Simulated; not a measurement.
# What KCdF3 (Pm-3m) distorts into, part 2 of 2

Wanted: the energy along a soft mode of KCdF3 (Pm-3m) and the structure at the end.

DFT PBEsol, scalar-relativistic, plane waves, PAW; PAW set soft_1.

So far, highest frequency on the path or at a solved wavevector (cm⁻¹): step 2 (response at finite wavevector) 509. Also lowest frequency on the path (cm⁻¹): step 2 -97.6.

### Step 4. The mode frozen in, largest atomic shift 0.45 Å

The atoms are moved along the unstable eigenvector, the largest shift by 0.45 Å, with the cell fixed.

input.yaml reads:

```yaml
crystal:
  lattice:
    - [-4.3853585298, 0.0, 0.0]
    - [0.0, -4.3853585298, -4.3853585298]
    - [0.0, -4.3853585298, 4.3853585298]
  atoms:
    - { symbol: K, position: [1.0, 0.5, 0.5] }
    - { symbol: K, position: [1.0, 0.0, 0.0] }
    - { symbol: Cd, position: [0.5, 0.0, 0.5] }
    - { symbol: Cd, position: [0.5, 0.5, 0.0] }
    - { symbol: F, position: [0.0, 0.0, 0.5] }
    - { symbol: F, position: [0.0, 0.5, 0.0] }
    - { symbol: F, position: [0.5, 0.3013070935, 0.6986929065] }
    - { symbol: F, position: [0.5, 0.6986929065, 0.3013070935] }
    - { symbol: F, position: [0.5, 0.1986929065, 0.1986929065] }
    - { symbol: F, position: [0.5, 0.8013070935, 0.8013070935] }
kpoints:
  mp_grid: { grid: [6, 4, 4] }
hamiltonian:
  xc: pbesol
  pseudopotentials: { kind: paw, paw: { folder: soft_1 }, xc_functional: pbe }
scf:
  occupations: { method: gaussian, width: 0.02 }
output:
  forces: true
  stress: true
  eigenvalues: true
```

Run with:

```
$ dft run input.yaml --threads 4 --pin off --max-ram 10240MiB --backend cpu --events-out ev --progress --plain --runs-dir out
```

Numbers of over 12 decimals in the logs are rounded to 6 here.

Log:

```text
[...]
Crystal: 10 atoms, lattice volume = 168.673 Å³
Basis set: ecut = 420 eV, 3299 PW (Γ), exchange–correlation on 60×90×90 points (8 copies of the dense FFT grid, shifted against one another)
Bands: 60, of which v1, the nominal top of the filled ones, is band 50 counted from 1 (49 counted from 0)
Symmetry: 16 space group operations
[...]
k-points: 24 of 96
[...]
k-point 0: bands = [... 46 lower, 2.2294, 2.2294, 2.2497, 3.5527, 6.7129, 10.3787, 12.1242, 12.3506, ... 4 higher]
  k-point 1: bands = [... 46 lower, 2.1839, 2.2789, 2.2863, 3.2763, 7.2020, 9.7009, 12.1280, 12.3869, ... 4 higher]
  k-point 2: bands = [... 46 lower, 2.2552, 2.2552, 2.6577, 2.6577, 8.3699, 8.3699, 12.4339, 12.4339, ... 4 higher]
  k-point 23: bands = [... 46 lower, 2.4402, 2.4402, 3.6486, 3.6486, 10.5479, 10.5479, 12.2453, 12.2453, ... 4 higher]
[key lines of the parts left out:]
SCF converged after 10 iterations
Free energy (F): -24210.384489 eV
Fermi energy:    5.203543 eV
P = ⅓ Tr σ = -1.4150 GPa (-14.150 kbar)
```

The job ended after 5.1 s (4 threads of Arm Neoverse V1, shared host; peak memory 0.61 GiB; 19 s of CPU time).

This step gave:

| Quantity | Value |
| --- | --- |
| pressure | -1.415 GPa |
| gap on the k-mesh | 3.019 eV |
| energy from the undistorted cell | -15.08 meV/atom |

The energy, extrapolated to zero smearing, is -15.08 meV/atom against the undistorted cell.

The run ends at a pressure of -1.41 GPa, with forces up to 0.050 eV/Å.

### Step 5. Energy along the mode, all amplitudes (two of the runs are shown above)

An imaginary frequency means negative curvature, so the energy should fall and then rise again as anharmonic terms take over.

This step gave:

| Property | Result |
| --- | --- |
| depth at the lowest point sampled | 15.08 meV/atom |
| largest atomic shift at that point | 0.45 Å |

The energy from the parent by largest atomic shift:

```tsv
largest atomic shift (Å)	energy from the parent (meV/atom)
0.000	0
0.040	-0.208
0.080	-0.822
0.140	-2.44
0.220	-5.63
0.320	-10.4
0.450	-15.1
0.600	-12.7
```

Displacement at unit largest shift by atom:

```tsv
atom	x (Å)	y (Å)	z (Å)	size
K1	0.00	0.00	0.00	0.00
K2	0.00	0.00	0.00	0.00
Cd3	0.00	0.00	0.00	0.00
Cd4	0.00	0.00	0.00	0.00
F5	0.00	0.00	0.00	0.00
F6	0.00	0.00	0.00	0.00
F7	0.00	0.00	-1.00	1.00
F8	0.00	0.00	1.00	1.00
F9	0.00	1.00	0.00	1.00
F10	0.00	-1.00	0.00	1.00
```

The lowest of the steps tried is at 0.45 Å, 15.1 meV/atom below the parent; the bottom of the well need not coincide with a step.

### Step 6. Relaxation from the frozen mode

Starting from the lowest point found, all atoms and the cell are let go, so that strain and other modes of the same symmetry can join in.

input.yaml: that of step 4 with these lines changed.

```diff
@@ -22,3 +22,3 @@
 scf:
-  occupations: { method: gaussian, width: 0.02 }
+  occupations: { method: fixed }
 output:
@@ -27 +27,10 @@
   eigenvalues: true
+  write_density: true
+  write_potential: true
+  elf: true
+  volumetric_format: npy
+relax:
+  adjacent_minimum: "off"
+  f_tol: 0.002
+  max_steps: 120
+  cell: { stress_tol: 0.03 }
```

Log:

```text
[...]
Crystal: 10 atoms, lattice volume = 168.673 Å³
Basis set: ecut = 420 eV, 3299 PW (Γ), exchange–correlation on 60×90×90 points (8 copies of the dense FFT grid, shifted against one another)
Bands: 60, of which v1, the nominal top of the filled ones, is band 50 counted from 1 (49 counted from 0)
Symmetry: 16 space group operations
[...]
k-points: 24 of 96
[...]
SCF iter   1: F=—  HF=-24229.023747 eV  |F-HF|=—  |Δ(HF+E_count)|=         —  Δρ=2.10e-1  dr2=6.26e1  ethr=3.10e-3  ⟨swp⟩=4.9  Hψ=4736  notcnv=0  defer=175
[...]
SCF iter  10: F=-24210.384489 eV  HF=-24210.384489 eV  |F-HF|=3.22e-8  |Δ(HF+E_count)|=   1.27e-6  Δρ=3.42e-6  dr2=2.01e-8  ethr=1.00e-10  ⟨swp⟩=18.0  Hψ=11318  notcnv=0
SCF 1 converged in 10 iterations: F = -24210.384489 eV  dr2 = 2.01e-8
[...]
relax step   1: F+E_penalty+E_count = -24210.38448929 eV  Δ(F+E_penalty+E_count) = +0.000e0 eV  max|allowed force component| = 4.958e-2 eV/Å  Δτ_max = 0.0000 Å  P = -1.415 GPa  Ω = 168.673 Å³  (10 SCF iters, dr2 threshold 1.00e-7 eV, accepted)
Crystal: 10 atoms, lattice volume = 163.815 Å³
Basis set: ecut = 420 eV, 3211 PW (Γ), exchange–correlation on 60×90×90 points (8 copies of the dense FFT grid, shifted against one another)
[...]
iter 1 solved again at ethr=6.83e-5 eV; its pass at ethr=3.10e-3 eV (dr2=6.83e-2 eV) is discarded
[...]
SCF iter   7: F=-24210.436441 eV  HF=-24210.436441 eV  |F-HF|=7.93e-8  |Δ(HF+E_count)|=   1.35e-6  Δρ=2.39e-5  dr2=6.70e-7  ethr=1.00e-9  ⟨swp⟩=15.3  Hψ=11246  notcnv=0
SCF 2 converged in 7 iterations: F = -24210.436441 eV  dr2 = 6.70e-7
[...]
relax step   2: F+E_penalty+E_count = -24210.43644127 eV  Δ(F+E_penalty+E_count) = -5.195e-2 eV  max|allowed force component| = 5.547e-2 eV/Å  Δτ_max = 0.0543 Å  P = +0.057 GPa  Ω = 163.815 Å³  energy of the carried Pulay correction = +8.397e-3 eV  (7 SCF iters, dr2 threshold 1.00e-6 eV, accepted)
Crystal: 10 atoms, lattice volume = 162.085 Å³
Basis set: ecut = 420 eV, 3195 PW (Γ), exchange–correlation on 60×90×90 points (8 copies of the dense FFT grid, shifted against one another)
[...]
SCF iter   7: F=-24210.453624 eV  HF=-24210.453624 eV  |F-HF|=2.73e-8  |Δ(HF+E_count)|=   1.42e-6  Δρ=5.65e-6  dr2=7.25e-8  ethr=1.00e-9  ⟨swp⟩=15.2  Hψ=10938  notcnv=0
SCF 3 converged in 7 iterations: F = -24210.453624 eV  dr2 = 7.25e-8
relax step   3: F+E_penalty+E_count = -24210.45362377 eV  Δ(F+E_penalty+E_count) = -1.718e-2 eV  max|allowed force component| = 1.597e-3 eV/Å  Δτ_max = 0.0714 Å  P = +0.204 GPa  Ω = 162.085 Å³  energy of the carried Pulay correction = +1.145e-2 eV  (7 SCF iters, dr2 threshold 1.00e-6 eV, accepted)
[...]
relax step   4: F+E_penalty+E_count = -24210.45384531 eV  Δ(F+E_penalty+E_count) = -2.215e-4 eV  max|allowed force component| = 4.156e-3 eV/Å  Δτ_max = 0.0031 Å  P = +0.017 GPa  Ω = 162.433 Å³  energy of the carried Pulay correction = +1.083e-2 eV  (5 SCF iters, dr2 threshold 5.83e-7 eV, accepted)
[...]
relax step   5: F+E_penalty+E_count = -24210.45396748 eV  Δ(F+E_penalty+E_count) = -1.222e-4 eV  max|allowed force component| = 2.931e-3 eV/Å  Δτ_max = 0.0019 Å  P = +0.037 GPa  Ω = 162.391 Å³  energy of the carried Pulay correction = +1.091e-2 eV  (6 SCF iters, dr2 threshold 2.69e-8 eV, accepted)
[...]
relax step   6: F+E_penalty+E_count = -24210.45383727 eV  Δ(F+E_penalty+E_count) = +1.302e-4 eV  max|allowed force component| = 6.004e-5 eV/Å  Δτ_max = 0.0005 Å  P = +0.000 GPa  Ω = 162.477 Å³  energy of the carried Pulay correction = +1.075e-2 eV  (6 SCF iters, dr2 threshold 6.88e-9 eV, accepted)
[...]
relax step   7: F+E_penalty+E_count = -24210.44654069 eV  Δ(F+E_penalty+E_count) = +7.297e-3 eV  max|allowed force component| = 1.361e-4 eV/Å  Δτ_max = 0.0000 Å  P = -0.103 GPa  Ω = 162.477 Å³  stress off target by 1.42e-1 GPa  SCF on the basis re-selected at this cell (its energy is not comparable with the rows above)  (7 SCF iters)
[...]
relax step   8: F+E_penalty+E_count = -24210.44738586 eV  Δ(F+E_penalty+E_count) = -8.452e-4 eV  max|allowed force component| = 6.822e-4 eV/Å  Δτ_max = 0.0053 Å  P = +0.003 GPa  Ω = 162.108 Å³  energy of the carried Pulay correction = +6.526e-4 eV  (6 SCF iters, dr2 threshold 5.05e-8 eV, accepted)
[...]
SCF iter   7: F=-24210.446732 eV  HF=-24210.446732 eV  |F-HF|=7.28e-12  |Δ(HF+E_count)|=    0.00e0  Δρ=4.74e-8  dr2=1.93e-12  ethr=1.00e-12  ⟨swp⟩=14.5  Hψ=8516  notcnv=0
SCF 9 converged in 7 iterations: F = -24210.446732 eV  dr2 = 1.93e-12
relax step   9: F+E_penalty+E_count = -24210.44673185 eV  Δ(F+E_penalty+E_count) = +6.540e-4 eV  max|allowed force component| = 7.132e-4 eV/Å  Δτ_max = 0.0000 Å  P = -0.003 GPa  Ω = 162.108 Å³  stress off target by 4.34e-3 GPa  SCF on the basis re-selected at this cell (its energy is not comparable with the rows above)  (7 SCF iters)
[...]
SCF converged after 7 iterations
Free energy (F): -24210.446732 eV
[...]
Internal energy: -24210.446732 eV  (E = F + TS)
E sigma→0 (E₀):  -24210.446732 eV
Fermi energy:    4.040135 eV
[...]
--- Forces (eV/Å), atoms counted from 1 ---
  atom   1  K     -0.00000000     0.00000000     0.00000000
  atom   2  K     -0.00000000     0.00000000     0.00000000
  atom   3  Cd     0.00000000     0.00000000     0.00000000
  atom   4  Cd    -0.00000000     0.00000000    -0.00000000
  atom   5  F     -0.00000000     0.00000000     0.00000000
  atom   6  F      0.00000000     0.00000000     0.00000000
  atom   7  F     -0.00000000     0.00000000     0.00071324
  atom   8  F      0.00000000    -0.00000000    -0.00071324
  atom   9  F     -0.00000000    -0.00071324    -0.00000000
  atom  10  F     -0.00000000     0.00071324     0.00000000
  max |Σ_I F_I| component: 1.49e-19 eV/Å
--- Stress (GPa, compression-positive) ---
        0.000873       0.000000       0.000000
        0.000000      -0.004344      -0.000000
        0.000000      -0.000000      -0.004344
  P = ⅓ Tr σ = -0.0026 GPa (-0.026 kbar)
--- Band table (eV; the first three rows and the last of 24) ---
  k-point 0: bands = [... 46 lower, 2.4846, 2.6329, 2.6329, 4.0039, 7.1960, 10.9103, 12.5266, 12.9058, ... 6 higher]
  k-point 1: bands = [... 46 lower, 2.5202, 2.6048, 2.6662, 3.7258, 7.7049, 10.2500, 12.6572, 12.9817, ... 6 higher]
  k-point 2: bands = [... 46 lower, 2.6489, 2.6489, 3.0697, 3.0697, 8.9074, 8.9074, 13.0373, 13.0373, ... 6 higher]
  k-point 23: bands = [... 46 lower, 2.9764, 2.9764, 4.0110, 4.0110, 11.0233, 11.0233, 12.6403, 12.6403, ... 6 higher]
--- Relaxed structure (7 steps of the walk, 7 accepted, 2 SCFs on fresh bases) ---
  F+E_penalty+E_count = -24210.44673185 eV   max|allowed force component| = 7.132e-4 eV/Å   (the final SCF, on the basis selected at the relaxed cell)
  cell:  # Å, volume = 162.1077 Å³
    - [-4.432442, 0, 0]
    - [0, -4.276271, -4.276271]
    - [0, -4.276271, 4.276271]
  atoms:
    - { symbol: K, position: [1.0, 0.5, 0.5] }
    - { symbol: K, position: [1.0, 0, 0] }
    - { symbol: Cd, position: [0.5, 0.0, 0.5] }
    - { symbol: Cd, position: [0.5, 0.5, 0.0] }
    - { symbol: F, position: [0, 0.0, 0.5] }
    - { symbol: F, position: [0, 0.5, 0.0] }
    - { symbol: F, position: [0.5, 0.316452, 0.683548] }
    - { symbol: F, position: [0.5, 0.683548, 0.316452] }
    - { symbol: F, position: [0.5, 0.183548, 0.183548] }
    - { symbol: F, position: [0.5, 0.816452, 0.816452] }
```

Elapsed: 40 s, on 4 threads; peak memory 0.64 GiB.

The steps of the relaxation:

```tsv
step	energy less that of the first step (eV)	largest force component (eV/Å)	pressure (GPa)	volume (Å³)
1	0.0000	0.0496	-1.41	168.67
2	-0.0520	0.0555	0.06	163.82
3	-0.0691	0.0016	0.20	162.08
4	-0.0694	0.0042	0.02	162.43
5	-0.0695	0.0029	0.04	162.39
6	-0.0693	0.0001	0.00	162.48
7*	-0.0621	0.0001	-0.10	162.48
8	-0.0629	0.0007	0.00	162.11
9*	-0.0622	0.0007	0.00	162.11
```

Relaxation steps marked * repeat the geometry before them on a plane-wave basis chosen anew for their cell, so energy and pressure can jump there.

Forces are held to the 16 operations that the run works with; a distortion that breaks them can't arise in this run.

```tsv
cell as run	before	after	change
a (Å)	4.385	4.432	+1.1 %
b (Å)	6.202	6.048	-2.5 %
c (Å)	6.202	6.048	-2.5 %
volume (Å³/atom)	16.87	16.21	-3.9 %
```

The atoms that moved most (Å, as changes of fractional coordinates times the final cell):

```tsv
atom	dx	dy	dz	length
F9	0.000	0.130	0.000	0.130
F8	0.000	0.000	0.130	0.130
F10	0.000	-0.130	0.000	0.130
F7	0.000	0.000	-0.130	0.130
```

Numbers from this step:

| Item | Value |
| --- | --- |
| pressure | -0.002605 GPa |
| gap on the k-mesh | 3.156 eV |
| volume per atom | 16.21 Å³ |

Valence density in the ac plane at fractional y = 0.000, with atoms of K and Cd and F within 0.2 Å of it. It is the smooth field of the valence electrons, not physical close to the nuclei.

Values in e/Å³, 19 rows by 14 columns, each cell a mean:
```
 4  3  2  0  0  0  0  0  0  0  0  1  2  4
 3  2  1  0  0  0  0  0  0  0  0  0  1  2
 1  1  0  0  0  0  0  0  0  0  0  0  0  1
 0  0  0  0  0  0  0  0  0  0  0  0  0  0
 0  0  0  0  0  0  0  0  0  0  0  0  0  0
 0  0  0  0  0  0  0  0  0  0  0  0  0  0
 1  0  0  0  0  1  1  2  1  0  0  0  0  0
 3  2  1  0  1  2  6  7  4  1  0  0  1  2
10  5  1  0  1  6 16 20 12  3  1  1  2  7
12  6  1  0  1  7 18 23 13  4  1  1  3  8
 6  3  1  0  1  4 10 13  7  2  0  0  1  4
 1  1  0  0  0  1  2  3  2  1  0  0  0  1
 0  0  0  0  0  0  0  1  0  0  0  0  0  0
 0  0  0  0  0  0  0  0  0  0  0  0  0  0
 0  0  0  0  0  0  0  0  0  0  0  0  0  0
 0  0  0  0  0  0  0  0  0  0  0  0  0  0
 2  1  1  0  0  0  0  0  0  0  0  0  1  2
 4  3  1  0  0  0  0  0  0  0  0  1  2  3
 4  4  2  0  0  0  0  0  0  0  0  1  3  4
```
Columns run along a (4.4 Å), rows up along c (6.0 Å). Atoms in or near the plane, at fractional coordinates: K at (0.00, 0.00), Cd at (0.50, 0.50), F at (0.00, 0.50).

ELF in the ac plane at fractional y = 0.000, with atoms of K and Cd and F within 0.2 Å of it. It is the smooth field of the valence electrons, not physical close to the nuclei.

Ten even steps from '0' (0.01) to '9' (0.92), each cell a mean:
```
79950000002898
99830011100689
87500123200268
22000122200012
00000011000000
21000001000012
76301223210146
88511345421278
68712489631387
67712589731387
88612467531378
87401233320157
43100111100024
00000000000000
10000112100001
65200123200146
99720022100489
89950000001799
68961000002897
```
Columns run along a (4.4 Å), rows up along c (6.0 Å). Atoms in or near the plane, at fractional coordinates: K at (0.00, 0.00), Cd at (0.50, 0.50), F at (0.00, 0.50).

Electrostatic potential energy in the ac plane at fractional y = 0.000, with atoms of K and Cd and F within 0.2 Å of it. With pseudopotentials it is smooth inside the atoms' cores, unlike the true potential.

Ten even steps from '0' (-38 eV) to '9' (11 eV), each cell a mean:
```
00489999998620
13689999999752
67899999999876
88999999999998
99999999999999
99999888899999
99998655678999
46987433458985
01785321246840
01685321246840
13886432347962
79998644568998
99999877789999
99999999999999
99999999999999
78899999999988
34789999999864
01489999999730
00379999998610
```
Columns run along a (4.4 Å; values clipped at the 3rd and 97th percentile), rows up along c (6.0 Å). Atoms in or near the plane, at fractional coordinates: K at (0.00, 0.00), Cd at (0.50, 0.50), F at (0.00, 0.50).

The distorted start has space group P4/mbm; the relaxation ends in P4/mbm.

### Step 7. The new phase in its own primitive cell

The relaxed structure is symmetrised, reduced to its primitive cell and relaxed tightly, as its phonons need.

input.yaml reads:

```yaml
crystal:
  lattice:
    - [6.047560607, 0.0, 0.0]
    - [0.0, 6.047560607, 0.0]
    - [0.0, 0.0, 4.4324423207]
  atoms:
    - { symbol: K, position: [0.5, 0.0, 0.0] }
    - { symbol: K, position: [0.0, 0.5, 0.0] }
    - { symbol: Cd, position: [0.0, 0.0, 0.5] }
    - { symbol: Cd, position: [0.5, 0.5, 0.5] }
    - { symbol: F, position: [0.0, 0.0, 0.0] }
    - { symbol: F, position: [0.5, 0.5, 0.0] }
    - { symbol: F, position: [0.316452481, 0.183547519, 0.5] }
    - { symbol: F, position: [0.683547519, 0.816452481, 0.5] }
    - { symbol: F, position: [0.183547519, 0.683547519, 0.5] }
    - { symbol: F, position: [0.816452481, 0.316452481, 0.5] }
kpoints:
  mp_grid: { grid: [4, 4, 6] }
hamiltonian:
  xc: pbesol
  pseudopotentials: { kind: paw, paw: { folder: soft_1 }, xc_functional: pbe }
scf:
  occupations: { method: fixed }
output:
  forces: true
  stress: true
  eigenvalues: true
relax:
  adjacent_minimum: "off"
  f_tol: 0.001
  max_steps: 60
  cell: { stress_tol: 0.01 }
```

Log:

```text
[...]
Crystal: 10 atoms, lattice volume = 162.108 Å³
Basis set: ecut = 420 eV, 3195 PW (Γ), exchange–correlation on 90×90×60 points (8 copies of the dense FFT grid, shifted against one another)
Bands: 60, of which v1, the nominal top of the filled ones, is band 50 counted from 1 (49 counted from 0)
Symmetry: 16 space group operations
[...]
k-points: 24 of 96
[...]
- { symbol: K, position: [0.0, 0.5, 0.0] }
    - { symbol: Cd, position: [0.0, 0.0, 0.5] }
    - { symbol: Cd, position: [0.5, 0.5, 0.5] }
    - { symbol: F, position: [0.0, 0.0, 0.0] }
    - { symbol: F, position: [0.5, 0.5, 0.0] }
    - { symbol: F, position: [0.316452481, 0.183548, 0.5] }
    - { symbol: F, position: [0.683547519, 0.816452481, 0.5] }
    - { symbol: F, position: [0.183548, 0.683547519, 0.5] }
    - { symbol: F, position: [0.816452481, 0.316452481, 0.5] }
[key lines of the parts left out:]
SCF converged after 10 iterations
Free energy (F): -24210.446732 eV
Fermi energy:    4.040134 eV
P = ⅓ Tr σ = -0.0026 GPa (-0.026 kbar)
```

Elapsed: 11 s, on 4 threads; peak memory 0.62 GiB; 42 s of CPU time.

Little changed from the start: no atom moved by 0.005 Å and no cell edge by 0.1 %.

This step gave:

```
pressure           : -0.002603 GPa
direct gap on mesh : 3.192 eV
```

The largest force component left is 0.50 meV/Å and the pressure is -0.003 GPa, within the tolerances set. The cell now holds 16.21 Å³/atom.

### Step 8. The phases reached

The phases reached along the modes that were followed are set side by side.

Energies are those of the first relaxation, on the mesh of the frozen mode; space group, volume and gap are those of the last relaxation. Phases, by row:

```tsv
mode frozen in	space group	energy from parent (meV/atom)	volume (Å³/atom)	gap on mesh (eV)	lowest zone-centre optical mode (cm⁻¹)	largest shift (Å)
parent	Pm-3m	0	16.87	2.96	–	–
q = (-0.5, -0.5, -0.5), 98i cm⁻¹	I4/mcm	-21.97	16.2	3.158	-52	0.571
q = (-0.5, -0.5, -0.5), 98i cm⁻¹	R-3c	-21.99	16.27	3.201	–	0.461
q = (-0.5, -0.5, -0.5), 98i cm⁻¹	Imma	-24.1	16.23	3.21	–	0.56
q = (0, -0.5, -0.5), 97i cm⁻¹	P4/mbm	-21.3	16.21	3.156	–	0.568
```

### Step 9. What came out

| Property | Result |
| --- | --- |
| unstable mode of the parent | q = (0, -0.5, -0.5), 97i cm⁻¹ |
| depth at the lowest point sampled | 15.1 meV/atom |
| largest atomic shift at that point | 0.45 Å |
| space group reached (within 0.01 Å) | P4/mbm |
| energy gained over the parent (first relaxation, on the mesh of the frozen mode) | 21.3 meV/atom |
| volume per atom, phase reached | 16.2 Å³ |
| gap on the k-mesh, phase reached | 3.16 eV |

What this shows: Along this mode the structure falls into P4/mbm, 21.3 meV/atom below the parent. At the parent's cell the well is 15.08 meV/atom deep on the steps tried, with its lowest point at a shift of 0.45 Å. Relaxing atoms and cell changes the gain by +6.22 meV/atom against the lowest step (energies at zero smearing). The modes of the phase reached were not computed on this path. Of the 4 patterns followed to their end from this parent, this one ends 2.80 meV/atom above the lowest, Imma. Another end point lies within 1 meV/atom; how such a difference moves with mesh and cutoff was not tested. Each path keeps the symmetry of its pattern, so a lower phase may lie along a pattern not tried. The PAW files were made for PBE and serve the other functionals too.

[Logs are printed without paths, hosts, clocks, repeated set-up lines and the standing remarks that a program may print on its own settings, such as how far it seeks lower states.]

[Hosts, paths, dates, database ids (printed as entryN), source tags and the programs' standing remarks are cut or masked in the printed files.]
